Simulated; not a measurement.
# Magnetic state of CeP2Pd2 from several starts

Does CeP2Pd2 prefer parallel or opposed moments?

Method: PBE with U = 6 eV on Ce f; plane-wave spin-polarised DFT, collinear, default PAW files, self-consistent single point.

**Measured values to reproduce.**

“Tunable magnetic orders in CePd2As2-xPx” (2013, arxiv:1312.6746) reports for CePd2P2, ThCr2Si2-type tetragonal, by isothermal magnetisation (polycrystalline, 2 K): moment (saturated moment per Ce, approximate, weakly dependent on P content …) about 1 μB [Value quoted for the whole series, not specifically CePd2P2; polycrystalline in-field …].

In doubt: a part-filled 4f shell, where there is one, can sit in one of many states, so energies may not be the lowest and differences between runs may mislead.

## 1. Starting point

The structure is tetragonal, space group I4/mmm (No. 139). The conventional cell has a = 4.136 Å, b = 4.136 Å, c = 10.032 Å, α = 90.00°, β = 90.00°, γ = 90.00°. Nearest to Ce lie 8 P at 3.13 Å and 8 Pd at 3.25 Å. Nearest to P lie 1 P at 2.24 Å and 4 Pd at 2.49 Å and 4 Ce at 3.13 Å. Nearest to Pd lie 4 P at 2.49 Å and 4 Pd at 2.92 Å and 4 Ce at 3.25 Å. Farther neighbours are not listed.

## 2. Run 1 (ferro +)

The density is converged from the given moments; the state reached depends on that start.

All moments start parallel, the simplest order.

input.yaml reads:

```yaml
crystal:
  lattice:
    - [-2.06797807, 2.06797807, 5.01595997]
    - [2.06797807, -2.06797807, 5.01595997]
    - [2.06797807, 2.06797807, -5.01595997]
  atoms:
    - { symbol: Ce, position: [0.0, 0.0, 0.0], spin: 1.0 }
    - { symbol: P, position: [0.38855703, 0.38855703, 0.0] }
    - { symbol: P, position: [0.61144297, 0.61144297, 0.0] }
    - { symbol: Pd, position: [0.75, 0.25, 0.5] }
    - { symbol: Pd, position: [0.25, 0.75, 0.5] }
magnetization:
  spin_polarized: true
kpoints:
  mp_grid: { grid: [16, 16, 16] }
hamiltonian:
  xc: pbe
  hubbard: { sites: [{ species: Ce, l: f, u_eff: 6.0 }] }
scf:
  occupations: { method: fermi_dirac, width: 0.15 }
checkpoint:
  write: ground.run
  compress: false
  write_wavefunctions: false
  write_every: 100000
```

Started as:

```
$ dft run input.yaml --threads 4 --pin off --max-ram 8192MiB --backend cpu --events-out ev --progress --plain --runs-dir out
```

Numbers of over 12 decimals in the logs are rounded to 6 here.

What it wrote:

```text
Ce: projections on atomic orbitals take those of the free atom [Kr 4d10] 4f1 5s2 5p6 5d1 6s2, of charge +0.00 (hamiltonian.pseudopotentials.projection_atoms); the dataset's partial waves leave at most 1.4e-5 of an orbital's norm unspanned inside its sphere
P: projections on atomic orbitals take those of the free atom [Ne] 3s2 3p3, of charge +0.00 (hamiltonian.pseudopotentials.projection_atoms); the dataset's partial waves leave at most 1.0e-7 of an orbital's norm unspanned inside its sphere
Pd: projections on atomic orbitals take those of the free atom [Ar 3d10] 4s2 4p6 4d10, of charge +0.00 (hamiltonian.pseudopotentials.projection_atoms); the dataset's partial waves leave at most 1.0e-5 of an orbital's norm unspanned inside its sphere
band count auto-derived: 39 (N_el = 58.0; filled up to band 29; 36 by the electrons, moments and atoms)
Engine: dft, aarch64-unknown-linux-gnu
Pseudopotentials: kind: paw
Pseudopotential: Ce, paw, valence charge 12, recommended cutoff 420 eV (normal), Ce.paw
Pseudopotential: P, paw, valence charge 5, recommended cutoff 420 eV (normal), P.paw
Pseudopotential: Pd, paw, valence charge 18, recommended cutoff 420 eV (normal), Pd.paw
Functional definition: PBE
  parameter kappa = 0.804
  parameter beta = 0.066725
  exchange = pbe_x(kappa = kappa, mu = beta*pi^2/3)
  correlation = pbe_c(beta = beta)
Crystal: 5 atoms, lattice volume = 85.804 Å³
Basis set: ecut = 420 eV, 1677 PW (Γ)
Bands: 45, of which v1, the nominal top of the filled ones, is band 29 counted from 1 (28 counted from 0)
Symmetry: 16 space group operations
Space group: I4/mmm (ITA 139), of the structure as read, at distance tolerance 4.4e-5 Å
Magnetic group: BNS 139.531 (UNI 1191), of the structure as read, at distance tolerance 4.4e-5 Å
k-points: 349 of 4096
Non-local potential: Ce, projectors of the file, l = 0: 3, l = 1: 2, l = 2: 2, l = 3: 3
Non-local potential: P, projectors of the file, l = 0: 2, l = 1: 2, l = 2: 2
Non-local potential: Pd, projectors of the file, l = 0: 2, l = 1: 2, l = 2: 2, l = 3: 1
PAW form: soft (Blöchl's): semilocal exchange-correlation on the pseudo side does not see the compensation charge
PAW one-centre angular grid: Ce, 590 points (default); XC on 64 Gauss nodes
PAW one-centre angular grid: P, 110 points (default); XC on 64 Gauss nodes
PAW one-centre angular grid: Pd, 590 points (default); XC on 64 Gauss nodes
Initial density: superposition of atomic densities (chi_scale 0.1, normalization cell, long waves kept (reshape's long-wave potential 0.00 eV rms))
Initial wavefunctions: pseudopotential atomic-orbital guess
Functional: x = pbe(κ = 0.804, μ = 0.219515), c = pbe(β = 0.066725)
SCF iter   1: F=—  HF=-22054.325394 eV  |F-HF|=—  |Δ(HF+E_count)|=         —  Δρ=1.82e-1 (↑1.74e-1 ↓1.82e-1)  dr2=2.20e2  dr2_m=5.49e-1  M=1.092 μB ∫|m|=1.201 μB  β_m=0.30  ethr=3.10e-3  ⟨swp⟩=6.6  Hψ=138447  notcnv=0  defer=111
preconditioner: auto → Kerker (q_TF=auto, 2.556 Å⁻¹)  [metal: Δε(μ)=0.002 eV  Ē_g=9.484 eV  σ=0.150 eV  W_gap=0.00  n_scr=32 (ndim 8)  ℏωp=25.4 eV  f_vac=0.001  D(μ)=5.21/eV (n_scr^D=52)]
spin=Collinear: Kerker preconditioning applied to the charge; magnetization (m = ρ↑ − ρ↓) channel mixes plain (no charge-response kernel on spin).
SCF iter   2: F=—  HF=-22037.471697 eV  |F-HF|=—  |Δ(HF+E_count)|=    1.69e1  Δρ=5.29e-2 (↑3.13e-2 ↓5.29e-2)  dr2=2.51e0  dr2_m=2.68e-1  M=0.991 μB ∫|m|=1.026 μB  β_m=0.30  ethr=3.10e-3  ⟨swp⟩=3.0  Hψ=75793  notcnv=0
SCF iter   3: F=—  HF=-22037.091942 eV  |F-HF|=—  |Δ(HF+E_count)|=   3.80e-1  Δρ=3.73e-2 (↑2.02e-2 ↓3.73e-2)  dr2=1.30e0  dr2_m=1.49e-1  M=0.994 μB ∫|m|=1.031 μB  β_m=0.62  ethr=3.10e-3  ⟨swp⟩=2.6  Hψ=50226  notcnv=0
SCF iter   4: F=—  HF=-22036.808265 eV  |F-HF|=—  |Δ(HF+E_count)|=   2.84e-1  Δρ=8.19e-3 (↑5.59e-3 ↓8.19e-3)  dr2=2.71e-1  dr2_m=5.78e-3  M=0.994 μB ∫|m|=1.035 μB  β_m=0.72  ethr=2.24e-3  ⟨swp⟩=3.3  Hψ=65486  notcnv=0  defer=1
SCF iter   5: F=—  HF=-22036.766536 eV  |F-HF|=—  |Δ(HF+E_count)|=   4.17e-2  Δρ=2.93e-3 (↑2.93e-3 ↓2.74e-3)  dr2=9.10e-2  dr2_m=1.15e-5  M=0.998 μB ∫|m|=1.039 μB  β_m=0.79  ethr=4.67e-4  ⟨swp⟩=1.9  Hψ=40605  notcnv=0
SCF iter   6: F=—  HF=-22036.755917 eV  |F-HF|=—  |Δ(HF+E_count)|=   1.06e-2  Δρ=1.18e-3 (↑1.18e-3 ↓1.08e-3)  dr2=1.48e-2  dr2_m=3.03e-6  M=1.001 μB ∫|m|=1.044 μB  β_m=0.80  ethr=1.57e-4  ⟨swp⟩=1.3  Hψ=32750  notcnv=0
SCF iter   7: F=—  HF=-22036.755385 eV  |F-HF|=—  |Δ(HF+E_count)|=   5.31e-4  Δρ=4.79e-4 (↑4.79e-4 ↓4.29e-4)  dr2=1.92e-3  dr2_m=2.35e-6  M=1.005 μB ∫|m|=1.048 μB  β_m=0.90  ethr=2.56e-5  ⟨swp⟩=1.8  Hψ=39662  notcnv=0
SCF iter   8: F=—  HF=-22036.755640 eV  |F-HF|=—  |Δ(HF+E_count)|=   2.54e-4  Δρ=1.29e-4 (↑1.29e-4 ↓9.12e-5)  dr2=1.14e-4  dr2_m=5.91e-7  M=1.008 μB ∫|m|=1.053 μB  β_m=0.95  ethr=3.31e-6  ⟨swp⟩=1.9  Hψ=39196  notcnv=1
SCF iter   9: F=—  HF=-22036.755617 eV  |F-HF|=—  |Δ(HF+E_count)|=   2.25e-5  Δρ=2.26e-5 (↑1.30e-5 ↓2.26e-5)  dr2=1.14e-6  dr2_m=7.57e-8  M=1.008 μB ∫|m|=1.053 μB  β_m=0.98  ethr=1.97e-7  ⟨swp⟩=2.2  Hψ=48368  notcnv=0
Symmetry: 8 space group operations
k-points: 621 of 4096
Initial density: handed on by an earlier stage of this run
SCF iter   1: F=—  HF=-22036.768383 eV  |F-HF|=—  |Δ(HF+E_count)|=         —  Δρ=1.43e-2 (↑1.43e-2 ↓6.07e-4)  dr2=3.43e-2  dr2_m=4.30e-2  M=1.003 μB ∫|m|=1.070 μB  ethr=1.72e-6  ⟨swp⟩=8.8  Hψ=327408  notcnv=0  defer=503
iteration 1: the SCF starts in the orbital order of the open f shells that the search before it chose, by its bands or by converging an SCF in each of two, with that order's moments; no other order was found more than 0.2 meV higher (one found slightly lower counts as degenerate)
preconditioner: auto → Kerker (q_TF=auto, 2.556 Å⁻¹)  [metal: Δε(μ)=0.005 eV  Ē_g=9.872 eV  σ=0.150 eV  W_gap=0.01  n_scr=32 (ndim 8)  ℏωp=25.4 eV  f_vac=0.001  D(μ)=1.57/eV (n_scr^D=10)]
spin=Collinear: Kerker preconditioning applied to the charge; magnetization (m = ρ↑ − ρ↓) channel mixes plain (no charge-response kernel on spin).
SCF iter   2: F=—  HF=-22036.773655 eV  |F-HF|=—  |Δ(HF+E_count)|=   5.27e-3  Δρ=8.06e-4 (↑3.86e-4 ↓8.06e-4)  dr2=5.79e-4  dr2_m=1.49e-4  M=1.002 μB ∫|m|=1.083 μB  β_m=0.30  ethr=1.72e-6  ⟨swp⟩=3.5  Hψ=137834  notcnv=0
SCF iter   3: F=—  HF=-22036.773677 eV  |F-HF|=—  |Δ(HF+E_count)|=   2.13e-5  Δρ=5.99e-4 (↑2.62e-4 ↓5.99e-4)  dr2=2.97e-4  dr2_m=8.23e-5  M=1.002 μB ∫|m|=1.084 μB  β_m=0.65  ethr=9.99e-7  ⟨swp⟩=1.3  Hψ=56374  notcnv=0
SCF iter   4: F=—  HF=-22036.773738 eV  |F-HF|=—  |Δ(HF+E_count)|=   6.19e-5  Δρ=7.51e-5 (↑3.70e-5 ↓7.51e-5)  dr2=5.82e-6  dr2_m=1.25e-6  M=1.001 μB ∫|m|=1.086 μB  β_m=0.81  ethr=5.12e-7  ⟨swp⟩=2.0  Hψ=83212  notcnv=0
SCF iter   5: F=—  HF=-22036.773741 eV  |F-HF|=—  |Δ(HF+E_count)|=   2.27e-6  Δρ=1.29e-5 (↑1.29e-5 ↓1.27e-5)  dr2=5.03e-7  dr2_m=1.74e-8  M=1.001 μB ∫|m|=1.086 μB  β_m=0.90  ethr=1.00e-8  ⟨swp⟩=2.0  Hψ=91341  notcnv=0
SCF iter   6: F=—  HF=-22036.773741 eV  |F-HF|=—  |Δ(HF+E_count)|=   3.50e-7  Δρ=8.72e-6 (↑8.72e-6 ↓6.63e-6)  dr2=1.69e-7  dr2_m=8.07e-9  M=1.001 μB ∫|m|=1.086 μB  β_m=0.95  ethr=1.72e-10  ⟨swp⟩=6.4  Hψ=222825  notcnv=0
SCF iter   7: F=—  HF=-22036.773741 eV  |F-HF|=—  |Δ(HF+E_count)|=   1.90e-7  Δρ=7.87e-6 (↑7.87e-6 ↓6.62e-6)  dr2=1.87e-7  dr2_m=5.22e-9  M=1.001 μB ∫|m|=1.086 μB  β_m=0.98  ethr=1.72e-10  ⟨swp⟩=3.5  Hψ=142093  notcnv=0
SCF iter   8: F=-22036.773742 eV  HF=-22036.773741 eV  |F-HF|=1.52e-8  |Δ(HF+E_count)|=   2.06e-7  Δρ=3.76e-6 (↑3.76e-6 ↓2.49e-6)  dr2=2.52e-8  dr2_m=2.44e-9  M=1.001 μB ∫|m|=1.086 μB  ethr=1.72e-10  ⟨swp⟩=1.3  Hψ=143789  notcnv=0
SCF 1 converged in 8 iterations: F = -22036.773742 eV  dr2 = 2.52e-8
  greatest PAW one-centre occupation: 0.999 electrons in one spin orbital (limit 2), on the Pd atom at site 4 (counted from 0), in its partial waves of l = 0
SCF converged after 17 iterations (9 of them in the search for the orbital order of the open f shells)
Magnetization: 1.0014 μB (29.5007 up, 28.4993 down)
Absolute magnetization: 1.0690 μB (∫|ρ↑−ρ↓|, with the PAW one-centre terms)
Spin contamination: 0.1130 ħ² per cell (⟨S²⟩ above its minimum at these occupations)
Per-site moments (μB) at R_I (Å): [(0.984870, 1.291524), (-0.00552499, 0.922339), (-0.00552499, 0.922339), (-0.00462137, 1.027830), (-0.00462137, 1.027830)]
Free energy (F): -22036.773742 eV
Harris-Foulkes:  -22036.773741 eV  (|F-HF|=1.52e-8)
Internal energy: -22036.657073 eV  (E = F + TS)
E sigma→0 (E₀):  -22036.715407 eV
Entropy (-TS):   -0.116668 eV (-23.334 meV/atom)
Fermi energy:    16.209370 eV
--- Per-component energies (eV) ---
  E_band       = -338.366679
  E_kinetic    = 1545.575414
  E_local      = -5647.775020  (includes V_loc(G=0)·N_el)
  E_nonlocal   = 461.178342
  E_hartree    = 2371.666187
  E_xc         = -687.556258
  E_vxc        = -798.123162  (∫ρ·V_xc dr)
  E_hubbard    = 0.295449  (on-site DFT+U / exact-exchange correction)
  E_vhub       = -2.658937  (the Hubbard potential's part of the band-sum identity)
  E_paw        = -14119.344086  (= ΣΔE_a)
  E_vpaw       = -639.886221  (= ΣTr[D̂ρ^β])
  E_aug_tail   = 0.000399  (compensation charges beyond the density's cutoff)
  E_ewald      = -5960.697502
  E_smearing   = -0.116668  (= −TS)
  E_closure    = 0.000000  (closes the sum)
  Σ components = -22036.773742   (vs F -22036.773742, Δ=0.00e0)
--- Band table (eV; the first three rows and the last of 1242) ---
  k-point 0 ↑: bands = [... 25 lower, 14.0944, 14.1060, 14.8705, 14.9622, 15.6829, 16.1450, 18.2789, 18.4251, ... 12 higher]
  k-point 1 ↑: bands = [... 25 lower, 13.9439, 14.1237, 14.7496, 15.0663, 15.5605, 16.2391, 18.4402, 18.5391, ... 12 higher]
  k-point 2 ↑: bands = [... 25 lower, 13.7381, 14.2097, 14.5761, 15.1314, 15.2335, 16.7927, 18.5583, 18.7385, ... 12 higher]
  k-point 620 ↓: bands = [... 25 lower, 14.4529, 14.9609, 16.5013, 17.3014, 18.1606, 18.2000, 18.2168, 18.6416, ... 12 higher]
Occupation matrices written to <dir>
```

Wall time 3.1 min (4 threads of Arm Neoverse V2, shared host); peak memory 3.5 GiB.

Reading the cycles: dr2 is the Hartree energy of the density residual (eV), the measure of convergence; HF is the Harris–Foulkes estimate of the energy, which meets the free energy F at convergence.

Site moment by atom:

```csv
atom,site moment (μB)
Ce1,0.985
P2,-0.006
P3,-0.006
Pd4,-0.005
Pd5,-0.005
```

The run ends ferromagnetic, with moments up to 0.985 μB.

(Part 1 of 2 ends here.)

[Logs and program files are shortened in this print: banners, set-up blocks, solver, clock and traceback lines can be left out without a mark of their own.]

[Logs are printed without paths, hosts, clocks, repeated set-up lines and the standing remarks that a program may print on its own settings, such as how far it seeks lower states.]

[Hosts, paths, dates, database ids (printed as entryN), source tags and the programs' standing remarks are cut or masked in the printed files.]

[Where a cell is said to come from a database of computed structures, the database is the Materials Project.]
